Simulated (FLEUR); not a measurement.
# NaCrO2: cost and accuracy of all numerical settings together

Aim: see how far the moments of NaCrO2 move with all numerical settings together, and what each rung costs.

Calculated with FLEUR MaX-R8.1; PBE with U = 3 eV, J = 0.9 eV on Cr d; all-electron FLAPW, Dirac cores, scalar-relativistic bands.

## Step 1: Set-up

Symmetry: R-3m, No. 166, trigonal system. The conventional cell has a = 2.991 Å, b = 2.991 Å, c = 15.762 Å, α = 90.00°, β = 90.00°, γ = 120.00°. Nearest to Na lie 6 O at 2.34 Å. Nearest to Cr lie 6 O at 2.02 Å. Nearest to O lie 3 Cr at 2.02 Å and 3 Na at 2.34 Å. Farther neighbours and most contacts between anions are not listed.

Structure file:

```
Na Cr O
1.0
     1.49540    0.86337    5.25411
    -1.49540    0.86337    5.25411
     0.00000   -1.72674    5.25411
Na Cr O
1 1 2
Direct
  0.50000 0.50000 0.50000
  0.00000 0.00000 0.00000
  0.26720 0.26720 0.26720
  0.73280 0.73280 0.73280
```

The cell comes from a database of computed structures and need not be the stable phase.

## Step 2: Rung 1 (Kmax 2.86 1/bohr, mesh 4×4×4), start ferro +

Kmax, the angular cutoffs and the mesh rise along the ladder, not all at every rung.

inpgen writes inp.xml from crystal.txt; cutoffs, mixing, functional, smearing and local orbitals are then set in the file. The k list default-1 (kpts.xml, not shown) is a Γ-centred 4×4×4 mesh; where the ranks do not divide the number of points, some are split in two of half the weight.

inp.xml reads:

```
<?xml version="1.0" encoding="UTF-8" standalone="no"?>
<fleurInput fleurInputVersion="0.39">
   <comment>
      NaCrO2
   </comment>
   <calculationSetup>
      <cutoffs Kmax="2.86" Gmax="8.6" GmaxXC="8.6" numbands="0"/>
      <scfLoop itmax="130" minDistance="0.0001" maxIterBroyd="15" imix="Anderson" alpha="0.05" precondParam="0.0" spinf="2.0" sdNocoIR="T"/>
      <coreElectrons ctail="T" frcor="F" kcrel="0" coretail_lmax="0"/>
      <xcFunctional name="pbe" relativisticCorrections="F"/>
      <magnetism jspins="2"/>
      <soc l_soc="F" theta="0.0" phi="0.0" spav="F"/>
      <expertModes spex="0" secvar="F"/>
      <geometryOptimization l_f="F" forcealpha="1.0" forcemix="BFGS" epsdisp="0.00001" epsforce="0.00001"/>
      <ldaU l_linMix="F" mixParam="0.05" spinf="1.0"/>
   </calculationSetup>
   <cell>
      <bzIntegration valenceElectrons="35.0" mode="hist" fermiSmearingEnergy="0.00183747">
         <kPointListSelection listName="default-1"/>
         <xi:include xmlns:xi="http://www.w3.org/2001/XInclude" href="kpts.xml"> </xi:include>
      </bzIntegration>
      <xi:include xmlns:xi="http://www.w3.org/2001/XInclude" href="sym.xml"> </xi:include>
      <bulkLattice scale="1.0">
         <bravaisMatrix>
            <row-1>    2.8259005881939228     1.6315344652407662     9.9288296766646784</row-1>
            <row-2>   -2.8259005881939228     1.6315344652407662     9.9288296766646784</row-2>
            <row-3>    0.0000000000000000    -3.2630689306516074     9.9288296766457798</row-3>
         </bravaisMatrix>
      </bulkLattice>
   </cell>
   <atomSpecies>
      <species name="Sodium (Na)" element="Na" atomicNumber="11">
         <mtSphere radius="2.8" gridPoints="1201" logIncrement="0.0092"/>
         <atomicCutoffs lmax="6" lnonsphr="4"/>
         <electronConfig flipSpins="F">
            <coreConfig>(1s1/2)</coreConfig>
            <valenceConfig>(2s1/2) (2p1/2) (2p3/2) (3s1/2)</valenceConfig>
            <stateOccupation state="(3s1/2)" spinUp="0.500000" spinDown="0.500000"/>
         </electronConfig>
         <energyParameters s="3" p="3" d="3" f="4"/>
         <lo type="SCLO" l="0" n="2" eDeriv="0"/>
         <lo type="SCLO" l="1" n="2" eDeriv="0"/>
      </species>
      <species name="Chromium (3.000" element="Cr" atomicNumber="24">
         <mtSphere radius="2.37" gridPoints="1015" logIncrement="0.0115"/>
         <atomicCutoffs lmax="6" lnonsphr="4"/>
         <electronConfig flipSpins="F">
            <coreConfig>(1s1/2) (2s1/2) (2p1/2) (2p3/2)</coreConfig>
            <valenceConfig>(3s1/2) (3p1/2) (3p3/2) (4s1/2) (3d3/2) (3d5/2)</valenceConfig>
            <stateOccupation state="(4s1/2)" spinUp="0.5" spinDown="0.5"/>
            <stateOccupation state="(3d3/2)" spinUp="1.0" spinDown="1.0"/>
            <stateOccupation state="(3d5/2)" spinUp="3.0" spinDown="0.0"/>
         </electronConfig>
         <energyParameters s="4" p="4" d="3" f="4"/>
         <ldaU l="2" U="3.0" J="0.9" l_amf="F"/>
         <lo type="SCLO" l="0" n="3" eDeriv="0"/>
         <lo type="SCLO" l="1" n="3" eDeriv="0"/>
      </species>
      <species name="Oxygen (O)" element="O" atomicNumber="8">
         <mtSphere radius="1.34" gridPoints="571" logIncrement="0.0185"/>
         <atomicCutoffs lmax="6" lnonsphr="4"/>
         <electronConfig flipSpins="F">
            <coreConfig>(1s1/2)</coreConfig>
            <valenceConfig>(2s1/2) (2p1/2) (2p3/2)</valenceConfig>
            <stateOccupation state="(2p1/2)" spinUp="0.666667" spinDown="0.666667"/>
            <stateOccupation state="(2p3/2)" spinUp="1.333333" spinDown="1.333333"/>
         </electronConfig>
         <energyParameters s="2" p="2" d="3" f="4"/>
      </species>
   </atomSpecies>
   <atomGroups>
      <atomGroup species="Sodium (Na)">
         <relPos label="                   1">1.000/2.000 1.000/2.000 1.000/2.000</relPos>
         <force calculate="T" relaxXYZ="TTT"/>
      </atomGroup>
      <atomGroup species="Chromium (3.000">
         <relPos label="                   2">.0000000000 .0000000000 .0000000000</relPos>
         <force calculate="T" relaxXYZ="TTT"/>
      </atomGroup>
      <atomGroup species="Oxygen (O)">
         <relPos label="                   3">.2671962800 .2671962800 .2671962800</relPos>
         <relPos label="                   4">-.2671962800 -.2671962800 -.2671962800</relPos>
         <force calculate="T" relaxXYZ="TTT"/>
      </atomGroup>
   </atomGroups>
   <output dos="F" band="F" slice="F">
      <bandDOS minEnergy="-.5*Htr" maxEnergy="0.5*Htr" sigma="0.015" storeEVData="T"/>
      <plotting iplot="0" polar="F">
         <plot TwoD="T" vec1="  1.0  0.0  0.0" vec2="  0.0  1.0  0.0" vec3="  0.0  0.0  1.0" zero="  0.0  0.0  0.0" file="plot"/>
      </plotting>
      <moessbauerParams electricFieldGradient="F" isomerShift="F" coreHyperfine="F" valenceHyperfine="F"/>
   </output>
</fleurInput>
```

crystal.txt reads:

```
NaCrO2
&input film=F cartesian=F /
1.49540219157  0.86337085782  5.25411039590
-1.49540219157  0.86337085782  5.25411039590
0.00000000000  -1.72674171573  5.25411039589
1.8897261246
1.0 1.0 1.0

4
11 0.50000000000  0.50000000000  0.50000000000
24 0.00000000000  0.00000000000  0.00000000000 : 3.000
8 0.26719628000  0.26719628000  0.26719628000
8 0.73280372000  0.73280372000  0.73280372000

&kpt div1=4 div2=4 div3=4 gamma=T /
```

The run is started by

```bash
> OMP_NUM_THREADS=1 inpgen -f crystal.txt > inpgen.log  # inp.xml is then edited as shown
> OMP_NUM_THREADS=1 mpirun -n 4 fleur_MPI > fleur.log
```

What it wrote:

```text
Welcome to FLEUR        (www.flapw.de)
      MaX-Release 8.1          (www.max-centre.eu)

 ========== k-point set info ==========
 Selected k-point list: default-1
 k-point list type: mesh
 0 x 0 x 0
 Number of k points: 16

 ------------Calculation Setup---------------------------
 Number of MPI-tasks      :            4
 Number of PE/node        :            4
 Number of OMP-threads    :            1
 k-points in parallel     :            4
 pe's per k-point         :            1
 No of k-point loops      :            4
 Eigenvalue solver        :       lapack
 Number of basis functions:          142
 Approximate size of matrices (H+S) per k-point:         0.000 GB
 --------------------------------------------------------
 no density matrix found ... skipping LDA+U
 Reset of history
 Iteration:     1   Distance:      37.18464834 me/bohr^3
 Iteration:     2   Distance:      34.29565747 me/bohr^3
 Iteration:     3   Distance:      31.72948989 me/bohr^3
 Iteration:     4   Distance:      20.04491675 me/bohr^3
 Iteration:     5   Distance:      19.46215096 me/bohr^3
 Iteration:     6   Distance:       6.42442962 me/bohr^3
 Iteration:     7   Distance:       2.45170861 me/bohr^3
 Iteration:     8   Distance:       1.28570512 me/bohr^3
 Iteration:     9   Distance:       0.77050239 me/bohr^3
 Iteration:    10   Distance:       0.22888461 me/bohr^3
 Iteration:    11   Distance:       0.23369585 me/bohr^3
 Iteration:    12   Distance:       0.13515230 me/bohr^3
 Iteration:    13   Distance:       0.05363184 me/bohr^3
 Iteration:    14   Distance:       0.02974832 me/bohr^3
 Iteration:    15   Distance:       0.00765004 me/bohr^3
 Iteration:    16   Distance:       0.00539411 me/bohr^3
 Iteration:    17   Distance:       0.00522369 me/bohr^3
 Iteration:    18   Distance:       0.00346314 me/bohr^3
 Iteration:    19   Distance:       0.00182120 me/bohr^3
 Iteration:    20   Distance:       0.00070765 me/bohr^3
 Iteration:    21   Distance:       0.00029077 me/bohr^3
 Iteration:    22   Distance:       0.00024247 me/bohr^3
 Iteration:    23   Distance:       0.00003235 me/bohr^3

 ********************************************************************
 Run finished successfully
 Stop message:
   all done
 ********************************************************************

--- out.xml (last complete iteration) ---
<iteration numberForCurrentRun="   23" overallNumber="   23">
         [... left out ...]
         <bandgap value="2.7881544516" units="eV"/>
         <sumValenceSingleParticleEnergies value="-20.0740420781" units="Htr"/>
         <FermiEnergy value="0.2190297615" units="Htr"/>
         <valenceDensity>
            <mtCharges spin="1">
               <mtCharge atomType="1" total="4.4103118" s="1.0916836" p="3.1337538" d="0.1091171" f="0.0436341"/>
               <mtCharge atomType="2" total="7.8374608" s="1.1589036" p="3.2075024" d="3.3617628" f="0.0620596"/>
               <mtCharge atomType="3" total="1.9475562" s="0.6757945" p="1.2682042" d="0.0026279" f="0.0007086"/>
            </mtCharges>
            <mtCharges spin="2">
               <mtCharge atomType="1" total="4.4061571" s="1.0912755" p="3.1372961" d="0.1071695" f="0.0403501"/>
               <mtCharge atomType="2" total="5.0182207" s="1.1320086" p="3.1856554" d="0.5945840" f="0.0590074"/>
               <mtCharge atomType="3" total="1.9346635" s="0.6761096" p="1.2564138" d="0.0015054" f="0.0005132"/>
            </mtCharges>
            <spinDependentCharge spin="1" total="19.0000000" interstitial="2.8571150" mtSpheres="16.1428850"/>
            <spinDependentCharge spin="2" total="16.0000000" interstitial="2.7062951" mtSpheres="13.2937049"/>
            <totalCharge value="35.0000000000"/>
         </valenceDensity>
         [... left out ...]
         <magneticMomentsInMTSpheres units="muBohr">
            <globalMagMoment atomType="1" vec="0.00000   0.00000   0.00415"/>
            <localMagMoment atomType="1" vec="0.00000   0.00000   0.00415"/>
            <globalMagMoment atomType="2" vec="0.00000   0.00000   2.81924"/>
            <localMagMoment atomType="2" vec="0.00000   0.00000   2.81924"/>
            <globalMagMoment atomType="3" vec="0.00000   0.00000   0.01289"/>
            <localMagMoment atomType="3" vec="0.00000   0.00000   0.01289"/>
         </magneticMomentsInMTSpheres>
         [... left out ...]
         <totalEnergy value="    -1362.9802968048" units="Htr">
            <sumOfEigenvalues value="     -771.9048276308">
               <coreElectrons value="-751.8307855528"/>
               <valenceElectrons value="-20.0740420781"/>
            </sumOfEigenvalues>
            <densityCoulombPotentialIntegral value="-2041.3678120031"/>
            <densityEffectivePotentialIntegral value="-2144.8640646258"/>
            <chargeDenXCDenIntegral value="-80.0290777095"/>
            <FockExchangeEnergyValence value="0.0000000000"/>
            <FockExchangeEnergyCore value="0.0000000000"/>
         [... left out ...]
            <dftUCorrection value="-0.1237694850"/>
            <tkbTimesEntropy value="0.0000000000"/>
            <freeEnergy value="-1362.9802968048"/>
            <extrapolationTo0K value="-1362.9802968048"/>
         </totalEnergy>
         [... left out ...]
         <ldaUDensityMatrixConvergence>
            <distance spin="1" distance="0.000001"/>
            <distance spin="2" distance="0.000001"/>
         </ldaUDensityMatrixConvergence>
         <densityConvergence units="me/bohr^3">
            <chargeDensity spin="1" distance="0.0000181270"/>
            <chargeDensity spin="2" distance="0.0000164051"/>
            <overallChargeDensity distance="0.0000323492"/>
            <spinDensity distance="0.0000122049"/>
         </densityConvergence>
      </iteration>
```

The job ended after 8.6 s (4 MPI ranks of Arm Neoverse V2, shared host; peak memory 0.24 GiB).

Spin moment in the muffin-tin sphere by atom:

```tsv
atom	spin moment in the muffin-tin sphere (μB)
Na1	0.00
Cr2	2.82
O3	0.01
O4	0.01
```

Read from the output:

```yaml
free_energy: -37088.5833 eV
program_s_band_gap_on_this_mesh_in_a_metal_only_a_level_spacing: 2.788 eV
magnetization: 3 μB
final_state: ferromagnetic
```

After 23 cycles the largest moment stands at 2.82 μB.

## Step 3: Rung 2 (Kmax 3.52 1/bohr, mesh 6×6×6), start ferro +

The k list default-1 (kpts.xml, not shown) is a Γ-centred 6×6×6 mesh.

inp.xml, as its differences from that of step 2:

```diff
@@ -6,3 +6,3 @@
    <calculationSetup>
-      <cutoffs Kmax="2.86" Gmax="8.6" GmaxXC="8.6" numbands="0"/>
+      <cutoffs Kmax="3.52" Gmax="10.6" GmaxXC="10.6" numbands="0"/>
       <scfLoop itmax="130" minDistance="0.0001" maxIterBroyd="15" imix="Anderson" alpha="0.05" precondParam="0.0" spinf="2.0" sdNocoIR="T"/>
@@ -33,3 +33,3 @@
          <mtSphere radius="2.8" gridPoints="1201" logIncrement="0.0092"/>
-         <atomicCutoffs lmax="6" lnonsphr="4"/>
+         <atomicCutoffs lmax="6" lnonsphr="6"/>
          <electronConfig flipSpins="F">
@@ -45,3 +45,3 @@
          <mtSphere radius="2.37" gridPoints="1015" logIncrement="0.0115"/>
-         <atomicCutoffs lmax="6" lnonsphr="4"/>
+         <atomicCutoffs lmax="6" lnonsphr="6"/>
          <electronConfig flipSpins="F">
@@ -60,3 +60,3 @@
          <mtSphere radius="1.34" gridPoints="571" logIncrement="0.0185"/>
-         <atomicCutoffs lmax="6" lnonsphr="4"/>
+         <atomicCutoffs lmax="6" lnonsphr="6"/>
          <electronConfig flipSpins="F">
```

crystal.txt, as its differences from that of step 2:

```diff
@@ -14,2 +14,2 @@
 
-&kpt div1=4 div2=4 div3=4 gamma=T /
+&kpt div1=6 div2=6 div3=6 gamma=T /
```

What it wrote:

```text
[banner, memory and clock lines left out]
Welcome to FLEUR        (www.flapw.de)
      MaX-Release 8.1          (www.max-centre.eu)

 ========== k-point set info ==========
 Selected k-point list: default-1
 k-point list type: mesh
 6 x 6 x 6
 Number of k points: 32

 [... set-up left out ...]
 no density matrix found ... skipping LDA+U
 Reset of history
 Iteration:     1   Distance:      33.92924359 me/bohr^3
 Iteration:     2   Distance:      29.96246039 me/bohr^3
 Iteration:     3   Distance:      26.25598236 me/bohr^3
 Iteration:     4   Distance:      16.10007007 me/bohr^3
 Iteration:     5   Distance:      18.63643662 me/bohr^3
 Iteration:     6   Distance:       2.45324075 me/bohr^3
 Iteration:     7   Distance:       2.21348292 me/bohr^3
 Iteration:     8   Distance:       1.57690058 me/bohr^3
[... lines left out ...]
 Iteration:    18   Distance:       0.00383246 me/bohr^3
 Iteration:    19   Distance:       0.00180090 me/bohr^3
 Iteration:    20   Distance:       0.00072242 me/bohr^3
 Iteration:    21   Distance:       0.00032413 me/bohr^3
 Iteration:    22   Distance:       0.00031846 me/bohr^3
 Iteration:    23   Distance:       0.00004585 me/bohr^3

 ********************************************************************
 Run finished successfully
 Stop message:
   all done
 ********************************************************************

--- out.xml (last complete iteration) ---
<iteration numberForCurrentRun="   23" overallNumber="   23">
         [... left out ...]
         <bandgap value="2.9568864433" units="eV"/>
         <sumValenceSingleParticleEnergies value="-18.5765894086" units="Htr"/>
         <FermiEnergy value="0.2537252083" units="Htr"/>
         [... left out ...]
         <magneticMomentsInMTSpheres units="muBohr">
            <globalMagMoment atomType="1" vec="0.00000   0.00000   0.00583"/>
            <globalMagMoment atomType="2" vec="0.00000   0.00000   2.80787"/>
            <globalMagMoment atomType="3" vec="0.00000   0.00000   0.02572"/>
         </magneticMomentsInMTSpheres>
         [... left out ...]
         <totalEnergy value="    -1363.7472045780" units="Htr">
            <sumOfEigenvalues value="     -768.4862257222">
               <coreElectrons value="-749.9096363135"/>
               <valenceElectrons value="-18.5765894086"/>
            </sumOfEigenvalues>
         [... left out ...]
            <freeEnergy value="-1363.7472045780"/>
            <extrapolationTo0K value="-1363.7472045780"/>
         </totalEnergy>
         [... left out ...]
         <ldaUDensityMatrixConvergence>
            <distance spin="1" distance="0.000001"/>
            <distance spin="2" distance="0.000001"/>
         </ldaUDensityMatrixConvergence>
         <densityConvergence units="me/bohr^3">
            <chargeDensity spin="1" distance="0.0000314256"/>
            <chargeDensity spin="2" distance="0.0000221050"/>
            <overallChargeDensity distance="0.0000458501"/>
            <spinDensity distance="0.0000291575"/>
         </densityConvergence>
      </iteration>
```

Run time: 17 s. Hardware: 4 MPI ranks; peak memory 0.25 GiB; 66 s of CPU time.

Spin moment in the muffin-tin sphere by atom:

```tsv
atom	spin moment in the muffin-tin sphere (μB)
Na1	0.01
Cr2	2.81
O3	0.03
O4	0.03
```

This step gave:

```
free energy                                                       : -37109.4519 eV
program's band gap on this mesh (in a metal only a level spacing) : 2.957 eV
magnetization                                                     : 3 μB
final state                                                       : ferromagnetic
```

The largest moment moves by -0.01 μB from rung 1, at 1.9 times its CPU time.

## Step 4: Rung 3 (Kmax 4.4 1/bohr, mesh 8×8×8), start ferro +

The k list default-1 (kpts.xml, not shown) is a Γ-centred 8×8×8 mesh.

inp.xml, as its differences from that of step 3:

```diff
@@ -6,3 +6,3 @@
    <calculationSetup>
-      <cutoffs Kmax="3.52" Gmax="10.6" GmaxXC="10.6" numbands="0"/>
+      <cutoffs Kmax="4.4" Gmax="13.2" GmaxXC="13.2" numbands="0"/>
       <scfLoop itmax="130" minDistance="0.0001" maxIterBroyd="15" imix="Anderson" alpha="0.05" precondParam="0.0" spinf="2.0" sdNocoIR="T"/>
@@ -33,3 +33,3 @@
          <mtSphere radius="2.8" gridPoints="1201" logIncrement="0.0092"/>
-         <atomicCutoffs lmax="6" lnonsphr="6"/>
+         <atomicCutoffs lmax="8" lnonsphr="6"/>
          <electronConfig flipSpins="F">
@@ -45,3 +45,3 @@
          <mtSphere radius="2.37" gridPoints="1015" logIncrement="0.0115"/>
-         <atomicCutoffs lmax="6" lnonsphr="6"/>
+         <atomicCutoffs lmax="8" lnonsphr="6"/>
          <electronConfig flipSpins="F">
@@ -60,3 +60,3 @@
          <mtSphere radius="1.34" gridPoints="571" logIncrement="0.0185"/>
-         <atomicCutoffs lmax="6" lnonsphr="6"/>
+         <atomicCutoffs lmax="8" lnonsphr="6"/>
          <electronConfig flipSpins="F">
```

crystal.txt, as its differences from that of step 3:

```diff
@@ -14,2 +14,2 @@
 
-&kpt div1=6 div2=6 div3=6 gamma=T /
+&kpt div1=8 div2=8 div3=8 gamma=T /
```

What it wrote:

```text
[banner, memory and clock lines left out]
Welcome to FLEUR        (www.flapw.de)
      MaX-Release 8.1          (www.max-centre.eu)

 ========== k-point set info ==========
 Selected k-point list: default-1
 k-point list type: mesh
 0 x 0 x 0
 Number of k points: 68

 [... set-up left out ...]
 no density matrix found ... skipping LDA+U
 Reset of history
 Iteration:     1   Distance:      39.34253653 me/bohr^3
 Iteration:     2   Distance:      33.96820756 me/bohr^3
 Iteration:     3   Distance:      29.03063530 me/bohr^3
 Iteration:     4   Distance:      14.53318648 me/bohr^3
[...]
[... left out ...]
            <freeEnergy value="-1363.9140293778"/>
            <extrapolationTo0K value="-1363.9140293778"/>
         </totalEnergy>
         [... left out ...]
         <ldaUDensityMatrixConvergence>
            <distance spin="1" distance="0.000001"/>
            <distance spin="2" distance="0.000003"/>
         </ldaUDensityMatrixConvergence>
         <densityConvergence units="me/bohr^3">
            <chargeDensity spin="1" distance="0.0000398245"/>
            <chargeDensity spin="2" distance="0.0000410087"/>
            <overallChargeDensity distance="0.0000726458"/>
            <spinDensity distance="0.0000354684"/>
         </densityConvergence>
      </iteration>
```

Wall time 60 s (4 MPI ranks); peak memory 0.33 GiB; 4 min of CPU time.

Numbers from this step:

| Item | Value |
| --- | --- |
| free energy | -37113.9915 eV |
| program's band gap on this mesh (in a metal only a level spacing) | 2.946 eV |
| magnetization | 3 μB |
| final state | ferromagnetic |
| largest moment | 2.8 μB |

The largest moment moves by -0.01 μB from rung 2, at 3.6 times its CPU time.

[end of part 1 of 2]

[Logs and program files are shortened in this print: banners, set-up blocks, solver, clock and traceback lines can be left out without a mark of their own.]

[Logs are printed without paths, hosts, clocks, repeated set-up lines and the standing remarks that a program may print on its own settings, such as how far it seeks lower states.]

[Hosts, paths, dates, database ids (printed as entryN), source tags and the programs' standing remarks are cut or masked in the printed files.]

[Where a cell is said to come from a database of computed structures, the database is the Materials Project.]
